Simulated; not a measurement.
# Collinear magnetic orders of FeCu2GeSe4

Does FeCu2GeSe4 prefer parallel or opposed moments?

Main program and level: unnamed code; r²SCAN with U = 3 eV on Cu d and U = 2.25 eV on Fe d; plane-wave spin-polarised DFT, collinear, default PAW files, self-consistent single point.

**1. The structure**

Symmetry: I-42m, No. 121, tetragonal system. Conventional cell: a = 5.644 Å, b = 5.644 Å, c = 11.155 Å, α = 90.00°, β = 90.00°, γ = 90.00°. Nearest to Fe lie 4 Se at 2.43 Å. Nearest to Cu lie 4 Se at 2.41 Å. Nearest to Ge lie 4 Se at 2.49 Å. Nearest to Se lie 2 Cu at 2.41 Å and 1 Fe at 2.43 Å and 1 Ge at 2.49 Å. Farther neighbours and most contacts between anions are not listed.

Structure file:

```cif
data_structure
_symmetry_space_group_name_H-M 'I-42m'
_symmetry_Int_Tables_number 121
_cell_length_a 5.6443
_cell_length_b 5.6443
_cell_length_c 11.1545
_cell_angle_alpha 90.000
_cell_angle_beta 90.000
_cell_angle_gamma 90.000
_cell_volume 355.36
loop_
_atom_site_label
_atom_site_type_symbol
_atom_site_symmetry_multiplicity
_atom_site_Wyckoff_symbol
_atom_site_fract_x
_atom_site_fract_y
_atom_site_fract_z
_atom_site_occupancy
Fe1 Fe 2 a 0.00000 0.00000 0.00000 1
Cu1 Cu 4 d 0.00000 0.50000 0.25000 1
Ge1 Ge 2 b 0.50000 0.50000 0.00000 1
Se1 Se 8 i 0.75456 0.24544 0.12831 1
```

**2. Order 1, typed as ferro +++**

A self-consistent run from these starting moments shows which magnetic state they lead to.

All moments start parallel, the simplest order.

Contents of input.yaml:

```yaml
crystal:
  lattice:
    - [-2.822151, 2.822151, 5.577264]
    - [2.822151, -2.822151, 5.577264]
    - [2.822151, 2.822151, -5.577264]
  atoms:
    - { symbol: Fe, position: [0.0, 0.0, 0.0], spin: 4.0 }
    - { symbol: Cu, position: [0.75, 0.25, 0.5], spin: 1.0 }
    - { symbol: Cu, position: [0.25, 0.75, 0.5], spin: 1.0 }
    - { symbol: Ge, position: [0.5, 0.5, 0.0] }
    - { symbol: Se, position: [0.373752, 0.882875, 0.0] }
    - { symbol: Se, position: [0.882875, 0.373752, 0.0] }
    - { symbol: Se, position: [0.626248, 0.626248, 0.509123] }
    - { symbol: Se, position: [0.117125, 0.117125, 0.490877] }
magnetization:
  spin_polarized: true
kpoints:
  mp_grid: { grid: [6, 6, 6] }
hamiltonian:
  xc: r2scan
  hubbard:
    sites:
      - { species: Cu, l: d, u_eff: 3.0 }
      - { species: Fe, l: d, u_eff: 2.25 }
    projectors: ortho-atomic
scf:
  occupations: { method: fermi_dirac, width: 0.1 }
checkpoint:
  write: ground.run
  compress: false
  write_wavefunctions: false
  write_every: 100000
output:
  write_density: true
  write_potential: true
  elf: true
  volumetric_format: npy
```

Command:

```sh
dft run input.yaml --threads 4 --pin off --max-ram 8192MiB --backend cpu --events-out ev --progress --plain --runs-dir out
```

Numbers of over 12 decimals in the logs are rounded to 6 here.

What it wrote:

```text
Engine: dft, aarch64-unknown-linux-gnu
Pseudopotentials: kind: paw
Pseudopotential: Fe, paw, valence charge 16, recommended cutoff 500 eV (meta_gga), Fe.paw
Pseudopotential: Cu, paw, valence charge 19, recommended cutoff 500 eV (meta_gga), Cu.paw
Pseudopotential: Ge, paw, valence charge 14, recommended cutoff 500 eV (meta_gga), Ge.paw
Pseudopotential: Se, paw, valence charge 16, recommended cutoff 500 eV (meta_gga), Se.paw
Functional definition: r2SCAN
  parameter k0 = 0.174
  parameter k1 = 0.065
  parameter a1 = 4.9479
  exchange = r2scan_x(k0 = k0, k1 = k1, a1 = a1)
  correlation = r2scan_c
Crystal: 8 atoms, lattice volume = 177.681 Å³
Basis set: ecut = 500 eV, 4549 PW (Γ), exchange–correlation on 216×216×216 points (64 copies of the dense FFT grid, shifted against one another)
Bands: 83, of which v1, the nominal top of the filled ones, is band 66 counted from 1 (65 counted from 0)
Symmetry: 8 space group operations
Space group: I-42m (ITA 121), of the structure as read, at distance tolerance 5.6e-5 Å
Magnetic group: BNS 121.327 (UNI 987), of the structure as read, at distance tolerance 5.6e-5 Å
k-points: 30 of 216 (time reversal used)
Non-local potential: Fe, projectors of the file, l = 0: 3, l = 1: 2, l = 2: 3, l = 3: 1
Non-local potential: Cu, projectors of the file, l = 0: 3, l = 1: 2, l = 2: 3, l = 3: 1
Non-local potential: Ge, projectors of the file, l = 0: 2, l = 1: 2, l = 2: 3, l = 3: 1
Non-local potential: Se, projectors of the file, l = 0: 2, l = 1: 2, l = 2: 3, l = 3: 1
PAW form: soft (Blöchl's): semilocal exchange-correlation on the pseudo side does not see the compensation charge
PAW frozen core: Fe, regenerated for the run's functional (the file was generated under x = pbe(κ = 0.804, μ = 0.219515), c = pbe(β = 0.066725))
PAW frozen core: Cu, regenerated for the run's functional (the file was generated under x = pbe(κ = 0.804, μ = 0.219515), c = pbe(β = 0.066725))
PAW frozen core: Ge, regenerated for the run's functional (the file was generated under x = pbe(κ = 0.804, μ = 0.219515), c = pbe(β = 0.066725))
PAW frozen core: Se, regenerated for the run's functional (the file was generated under x = pbe(κ = 0.804, μ = 0.219515), c = pbe(β = 0.066725))
PAW one-centre angular grid: Fe, 590 points (default); XC on 160 Gauss nodes
PAW one-centre angular grid: Cu, 590 points (default); XC on 160 Gauss nodes
PAW one-centre angular grid: Ge, 590 points (default); XC on 160 Gauss nodes
PAW one-centre angular grid: Se, 590 points (default); XC on 160 Gauss nodes
Initial density: superposition of atomic densities (chi_scale 0.1, normalization cell, long waves kept (reshape's long-wave potential 0.03 eV rms))
Starting moments: Σ|m| = 6 μB on 3 of 8 sites
Initial wavefunctions: pseudopotential atomic-orbital guess
Functional: x = r2scan, c = r2scan; τ floored in thin density (d = 2e-4 eV/Å³)
SCF iter   1: F=—  HF=-43972.556264 eV  |F-HF|=—  |Δ(HF+E_count)|=         —  Δρ=2.51e-1 (↑7.88e-2 ↓2.51e-1)  dr2=2.09e2  dr2_τ=6.98e-1  dr2_m=1.67e1  M=3.772 μB ∫|m|=4.014 μB  β_m=0.30  ethr=3.10e-3  ⟨swp⟩=5.3  Hψ=17122  notcnv=0  defer=69
preconditioner: auto → Kerker (q_TF=auto, 2.596 Å⁻¹)  [metal: Δε(μ)=0.013 eV  Ē_g=10.168 eV  σ=0.100 eV  W_gap=0.03  n_scr=60 (ndim 8)  ℏωp=21.2 eV  f_vac=0.069  D(μ)=6.85/eV (n_scr^D=60)]
spin=Collinear: Kerker preconditioning applied to the charge; magnetization (m = ρ↑ − ρ↓) channel mixes plain (no charge-response kernel on spin).
SCF iter   2: F=—  HF=-43970.788063 eV  |F-HF|=—  |Δ(HF+E_count)|=    1.77e0  Δρ=1.50e-1 (↑5.27e-2 ↓1.50e-1)  dr2=4.44e1  dr2_τ=5.52e-1  dr2_m=6.72e0  M=4.275 μB ∫|m|=4.845 μB  β_m=0.30  ethr=3.10e-3  ⟨swp⟩=4.0  Hψ=12697  notcnv=0  defer=452  κ⁻¹=1.0e0(r=1)
SCF iter   3: F=—  HF=-43964.117625 eV  |F-HF|=—  |Δ(HF+E_count)|=    6.67e0  Δρ=7.86e-2 (↑2.24e-2 ↓7.86e-2)  dr2=6.56e0  dr2_τ=1.56e-1  dr2_m=3.32e0  M=4.149 μB ∫|m|=4.538 μB  β_m=0.30  ethr=3.10e-3  ⟨swp⟩=3.1  Hψ=10977  notcnv=0  defer=353  κ⁻¹=1.9e-3(r=2)
SCF iter   4: F=—  HF=-43964.194012 eV  |F-HF|=—  |Δ(HF+E_count)|=   7.64e-2  Δρ=2.96e-2 (↑2.96e-2 ↓2.65e-2)  dr2=2.44e0  dr2_τ=1.46e-2  dr2_m=9.22e-1  M=3.980 μB ∫|m|=4.128 μB  β_m=0.30  ethr=3.10e-3  ⟨swp⟩=2.7  Hψ=10168  notcnv=0  defer=360  κ⁻¹=1.2e-4(r=3)
SCF iter   5: F=—  HF=-43964.429986 eV  |F-HF|=—  |Δ(HF+E_count)|=   2.36e-1  Δρ=3.67e-2 (↑1.64e-2 ↓3.67e-2)  dr2=1.11e0  dr2_τ=1.39e-2  dr2_m=9.96e-1  M=4.033 μB ∫|m|=4.288 μB  β_m=0.30  ethr=1.85e-3  ⟨swp⟩=2.1  Hψ=7007  notcnv=0  defer=460  κ⁻¹=1.1e-4(r=4)
SCF iter   6: F=—  HF=-43964.715312 eV  |F-HF|=—  |Δ(HF+E_count)|=   2.85e-1  Δρ=3.09e-2 (↑1.30e-2 ↓3.09e-2)  dr2=1.28e0  dr2_τ=1.53e-2  dr2_m=6.64e-1  M=4.044 μB ∫|m|=4.324 μB  β_m=0.30  ethr=8.43e-4  ⟨swp⟩=2.6  Hψ=7156  notcnv=0  defer=426  κ⁻¹=4.2e-5(r=5)
SCF iter   7: F=—  HF=-43964.778569 eV  |F-HF|=—  |Δ(HF+E_count)|=   6.33e-2  Δρ=2.07e-2 (↑8.66e-3 ↓2.07e-2)  dr2=4.97e-1  dr2_τ=6.56e-3  dr2_m=3.18e-1  M=4.013 μB ∫|m|=4.226 μB  β_m=1.20  ethr=8.43e-4  ⟨swp⟩=2.0  Hψ=5403  notcnv=0  defer=419
Mixer restart at iter 7: flushing history
spin-set hold released at iteration 7 (site moments contracting): the magnetisation degrees of freedom join the quasi-Newton model from the next iteration; the mixer history was flushed
SCF iter   8: F=—  HF=-43964.646328 eV  |F-HF|=—  |Δ(HF+E_count)|=   1.32e-1  Δρ=7.33e-3 (↑4.48e-3 ↓7.33e-3)  dr2=4.65e-2  dr2_τ=9.76e-4  dr2_m=4.15e-2  M=3.974 μB ∫|m|=4.122 μB  β_m=1.20  ethr=3.76e-4  ⟨swp⟩=2.0  Hψ=9935  notcnv=0  defer=435  κ⁻¹=1.0e0(r=1)
SCF iter   9: F=—  HF=-43964.862965 eV  |F-HF|=—  |Δ(HF+E_count)|=   2.17e-1  Δρ=3.65e-3 (↑2.36e-3 ↓3.65e-3)  dr2=3.75e-2  dr2_τ=2.56e-4  dr2_m=1.23e-3  M=3.972 μB ∫|m|=4.089 μB  β_m=1.20  ethr=3.52e-5  ⟨swp⟩=2.0  Hψ=9051  notcnv=0  defer=439  κ⁻¹=2.6e-2(r=2)
[...]
SCF iter  18: F=—  HF=-43965.068449 eV  |F-HF|=—  |Δ(HF+E_count)|=   1.76e-5  Δρ=3.35e-5 (↑3.02e-5 ↓3.35e-5)  dr2=5.93e-6  dr2_τ=2.31e-8  dr2_m=2.79e-8  M=3.962 μB ∫|m|=4.030 μB  β_m=1.20  ethr=9.03e-9  ⟨swp⟩=2.0  Hψ=8432  notcnv=0  defer=444  κ⁻¹=1.2e-5(r=8)
SCF iter  19: F=—  HF=-43965.068452 eV  |F-HF|=—  |Δ(HF+E_count)|=   3.16e-6  Δρ=2.24e-5 (↑2.05e-5 ↓2.24e-5)  dr2=3.85e-6  dr2_τ=1.23e-8  dr2_m=1.70e-8  M=3.962 μB ∫|m|=4.030 μB  β_m=1.20  ethr=4.49e-9  ⟨swp⟩=2.0  Hψ=4665  notcnv=0  defer=444  κ⁻¹=4.7e-5(r=8)
SCF iter  20: F=—  HF=-43965.068454 eV  |F-HF|=—  |Δ(HF+E_count)|=   1.89e-6  Δρ=9.73e-6 (↑7.66e-6 ↓9.73e-6)  dr2=5.76e-7  dr2_τ=2.74e-9  dr2_m=2.26e-8  M=3.962 μB ∫|m|=4.030 μB  β_m=1.20  ethr=2.92e-9  ⟨swp⟩=2.0  Hψ=8493  notcnv=0  defer=444  κ⁻¹=2.1e-5(r=8)
SCF iter  21: F=—  HF=-43965.068454 eV  |F-HF|=—  |Δ(HF+E_count)|=   1.72e-7  Δρ=8.45e-6 (↑8.45e-6 ↓8.33e-6)  dr2=3.07e-7  dr2_τ=1.43e-9  dr2_m=1.37e-9  M=3.962 μB ∫|m|=4.030 μB  β_m=1.20  ethr=4.36e-10  ⟨swp⟩=2.0  Hψ=6147  notcnv=0  defer=444  κ⁻¹=2.4e-5(r=8)
SCF iter  22: F=-43965.068455 eV  HF=-43965.068455 eV  |F-HF|=5.06e-8  |Δ(HF+E_count)|=   3.96e-7  Δρ=4.82e-6 (↑4.44e-6 ↓4.82e-6)  dr2=8.78e-8  dr2_τ=4.49e-10  dr2_m=2.66e-9  M=3.962 μB ∫|m|=4.030 μB  ethr=7.58e-11  ⟨swp⟩=8.0  Hψ=20668  notcnv=0
SCF 1 converged in 22 iterations: F = -43965.068455 eV  dr2 = 8.78e-8
  greatest PAW one-centre occupation: 1.006 electrons in one spin orbital (limit 2), on the Fe atom at site 0 (counted from 0), in its partial waves of l = 1
Symmetry: 4 space group operations
k-points: 46 of 216 (time reversal used)
Initial density: read from a saved state, or passed on in memory by an earlier SCF of this step, an earlier step, the calling program or the single point that the run made first
Starting moments: Σ|m| = 6 μB on 3 of 8 sites; this step starts from the density that it was given
Initial wavefunctions: those read from a saved state, or passed on in memory by an earlier step or the calling program
iter 1 solved again at ethr=6.65e-11 eV; its pass at ethr=7.58e-7 eV (dr2=8.78e-8 eV) is discarded
SCF iter   1: F=-43965.068455 eV  HF=-43965.068455 eV  |F-HF|=5.05e-8  |Δ(HF+E_count)|=         —  Δρ=4.82e-6 (↑4.45e-6 ↓4.82e-6)  dr2=8.78e-8  dr2_τ=4.48e-10  dr2_m=2.64e-9  M=3.962 μB ∫|m|=4.030 μB  ethr=6.65e-11  ⟨swp⟩=1.0  Hψ=30535  notcnv=0
preconditioner: auto → Kerker (q_TF=auto, 2.596 Å⁻¹)  [metal: Δε(μ)=0.079 eV  Ē_g=10.363 eV  σ=0.100 eV  W_gap=0.19  n_scr=60 (ndim 8)  ℏωp=21.2 eV  f_vac=0.138  D(μ)=0.35/eV (n_scr^D=0)]
spin=Collinear: Kerker preconditioning applied to the charge; magnetization (m = ρ↑ − ρ↓) channel mixes plain (no charge-response kernel on spin).
SCF iter   2: F=-43965.066496 eV  HF=-43965.066985 eV  |F-HF|=4.90e-4  |Δ(HF+E_count)|=   1.47e-3  Δρ=6.39e-4 (↑3.54e-4 ↓6.39e-4)  dr2=9.26e-4  dr2_τ=1.50e-5  dr2_m=3.80e-5  M=3.963 μB ∫|m|=4.030 μB  ethr=7.58e-7  ⟨swp⟩=1.3  Hψ=29798  notcnv=0
SCF iter   3: F=-43965.068444 eV  HF=-43965.068445 eV  |F-HF|=3.99e-7  |Δ(HF+E_count)|=   1.46e-3  Δρ=3.11e-5 (↑1.26e-5 ↓3.11e-5)  dr2=1.56e-6  dr2_τ=1.30e-8  dr2_m=1.76e-7  M=3.962 μB ∫|m|=4.030 μB  ethr=7.58e-7  ⟨swp⟩=1.0  Hψ=15705  notcnv=0
SCF iter   4: F=-43965.068455 eV  HF=-43965.068455 eV  |F-HF|=5.89e-10  |Δ(HF+E_count)|=   9.80e-6  Δρ=1.26e-6 (↑5.15e-7 ↓1.26e-6)  dr2=1.22e-9  dr2_τ=2.85e-11  dr2_m=7.66e-10  M=3.962 μB ∫|m|=4.030 μB  ethr=7.58e-11  ⟨swp⟩=1.7  Hψ=15819  notcnv=0
SCF 2 converged in 4 iterations: F = -43965.068455 eV  dr2 = 1.22e-9
an SCF along what the orbitals of the run's state read of its open shells (or to have them read: on a GPU, or by another smearing), with 4 of the crystal's symmetry operations given up (46 k-points in place of 30), reached no lower state that the run goes on to. This is no proof of a minimum
this state was not tested for a lower state beside it, because the mixer in use, unlike msr1, does not test its closes by its own steps (another_mixer; see scf.mixing.algorithm and scf.lower_state_search)
SCF converged after 22 iterations
Magnetization: 3.9624 μB (67.9812 up, 64.0188 down)
Absolute magnetization: 4.0249 μB (∫|ρ↑−ρ↓|, with the PAW one-centre terms)
Spin contamination: 0.0650 ħ² per cell (⟨S²⟩ above its minimum at these occupations)
Per-site moments (μB) at R_I (Å): [(3.405786, 1.000840), (0.030048, 0.995656), (0.030048, 0.995656), (0.00529498, 1.025249), (0.030403, 0.995656), (0.030403, 0.995656), (0.030403, 0.995656), (0.030403, 0.995656)]
Free energy (F): -43965.068455 eV
Harris-Foulkes:  -43965.068455 eV  (|F-HF|=5.06e-8)
Internal energy: -43965.054818 eV  (E = F + TS)
E sigma→0 (E₀):  -43965.061636 eV
Entropy (-TS):   -0.013637 eV (-1.705 meV/atom)
Fermi energy:    8.515998 eV
--- Per-component energies (eV) ---
  E_band       = -3211.218851
  E_kinetic    = 1525.607335
  E_local      = -26464.143667  (includes V_loc(G=0)·N_el)
  E_nonlocal   = -912.944457
  E_hartree    = 12183.456646
  E_xc         = -735.431879
  E_vxc        = -896.627866  (∫ρ·V_xc dr)
  E_hubbard    = 1.049905  (on-site DFT+U / exact-exchange correction)
  E_vhub       = -34.690790  (the Hubbard potential's part of the band-sum identity)
  E_paw        = -14496.129879  (= ΣΔE_a)
  E_vpaw       = -848.849352  (= ΣTr[D̂ρ^β])
  E_aug_tail   = -0.000254  (compensation charges beyond the density's cutoff)
  E_vtau       = 53.533713  (kinetic-family band-sum trace: ∫τ·v_τ [+ j·A + Jᵃ·Aᵃ] dr)
  E_ewald      = -15057.482030
  E_core_change = -9.036538  (= ΣΔE_core)
  E_smearing   = -0.013637  (= −TS)
  E_closure    = -0.000000  (closes the sum)
  Σ components = -43965.068455   (vs F -43965.068455, Δ=0.00e0)
--- Band table (eV; the first three rows and the last of 60) ---
  k-point 0 ↑: bands = [... 62 lower, 5.7336, 6.0636, 6.1273, 8.4155, 8.4678, 8.4678, 8.7316, 10.4917, ... 13 higher]
  k-point 1 ↑: bands = [... 62 lower, 6.1431, 6.3008, 6.7086, 7.2724, 7.9444, 8.3720, 9.4291, 11.1730, ... 13 higher]
  k-point 2 ↑: bands = [... 62 lower, 6.2705, 6.6662, 7.0557, 7.1060, 7.4963, 8.0945, 9.3150, 11.5567, ... 13 higher]
  k-point 29 ↓: bands = [... 62 lower, 7.4927, 7.4927, 9.6599, 9.7959, 9.9113, 10.2301, 10.2301, 10.9251, ... 13 higher]
Occupation matrices written to <dir>
```

Run time: 4.7 min. Hardware: 4 threads of Arm Neoverse V1, shared host; peak memory 4.7 GiB; 18 min of CPU time.

The column dr2 measures how far the density is from self-consistency, as an energy; F and HF (Harris–Foulkes) agree once it is small.

Site moment by atom:

| atom | site moment (μB) |
| --- | --- |
| Fe1 | 3.41 |
| Cu2 | 0.03 |
| Cu3 | 0.03 |
| Ge4 | 0.01 |
| Se5 | 0.03 |
| Se6 | 0.03 |
| Se7 | 0.03 |
| Se8 | 0.03 |

The run ends ferromagnetic, with moments up to 3.41 μB; some typed moments fell under 0.15 μB.

Spin density in the ac plane of the conventional cell at fractional y = 0.000, with atoms of Fe and Cu and Ge within 0.2 Å of it.

Ten even steps from '_' (0.0 e/Å³) to '@' (5.8 e/Å³), each cell a mean:
```
++::________________________..==
________________________________
________________________________
________________________________
________________________________
________________________________
________________________________
________________________________
________________________________
________________________________
________________________________
________________________________
________________________________
________________________________
________________________________
________________________________
________________________________
________________________________
________________________________
________________________________
________________________________
________________________________
________________________________
@@--________________________..##
```
Columns run along a (5.6 Å), rows up along c (11.2 Å), edges of the conventional cell, whose origin can differ from the input's. Atoms in or near the plane, at fractional coordinates: Fe at (0.00, 0.00), Cu at (0.50, 0.75), Cu at (0.50, 0.25), Ge at (0.00, 0.50).

Valence density in the ac plane of the conventional cell at fractional y = 0.000, with atoms of Fe and Cu and Ge within 0.2 Å of it. It is the smooth field of the valence electrons, not physical close to the nuclei.

Ten steps, logarithmic in the rise over the least value, from '_' (0 e/Å³) to '@' (43 e/Å³), each cell a mean:
```
%%++::____________________..==##
--::________________________..--
________________________________
________________..______________
____________::==++--..__________
__________..==@@@@##::__________
__________..==%%%%**::__________
____________..::--::..__________
________________________________
..____________________________..
==::..____________________....--
@@**::____________________..--%%
%%++..____________________..--##
::....______________________..::
________________________________
________________________________
____________::==++--..__________
__________..==@@@@##::__________
__________..==%%%%**::__________
____________..::--::..__________
________________________________
..____________________________..
++--..______________________::==
%%**::____________________..==%%
```
Columns run along a (5.6 Å), rows up along c (11.2 Å), edges of the conventional cell, whose origin can differ from the input's. Atoms in or near the plane, at fractional coordinates: Fe at (0.00, 0.00), Cu at (0.50, 0.75), Cu at (0.50, 0.25), Ge at (0.00, 0.50).

(Part 1 of 3 ends here.)

[Logs and program files are shortened in this print: banners, set-up blocks, solver, clock and traceback lines can be left out without a mark of their own.]

[Logs are printed without paths, hosts, clocks, repeated set-up lines and the standing remarks that a program may print on its own settings, such as how far it seeks lower states.]

[Hosts, paths, dates, database ids (printed as entryN), source tags and the programs' standing remarks are cut or masked in the printed files.]

[Where a cell is said to come from a database of computed structures, the database is the Materials Project.]
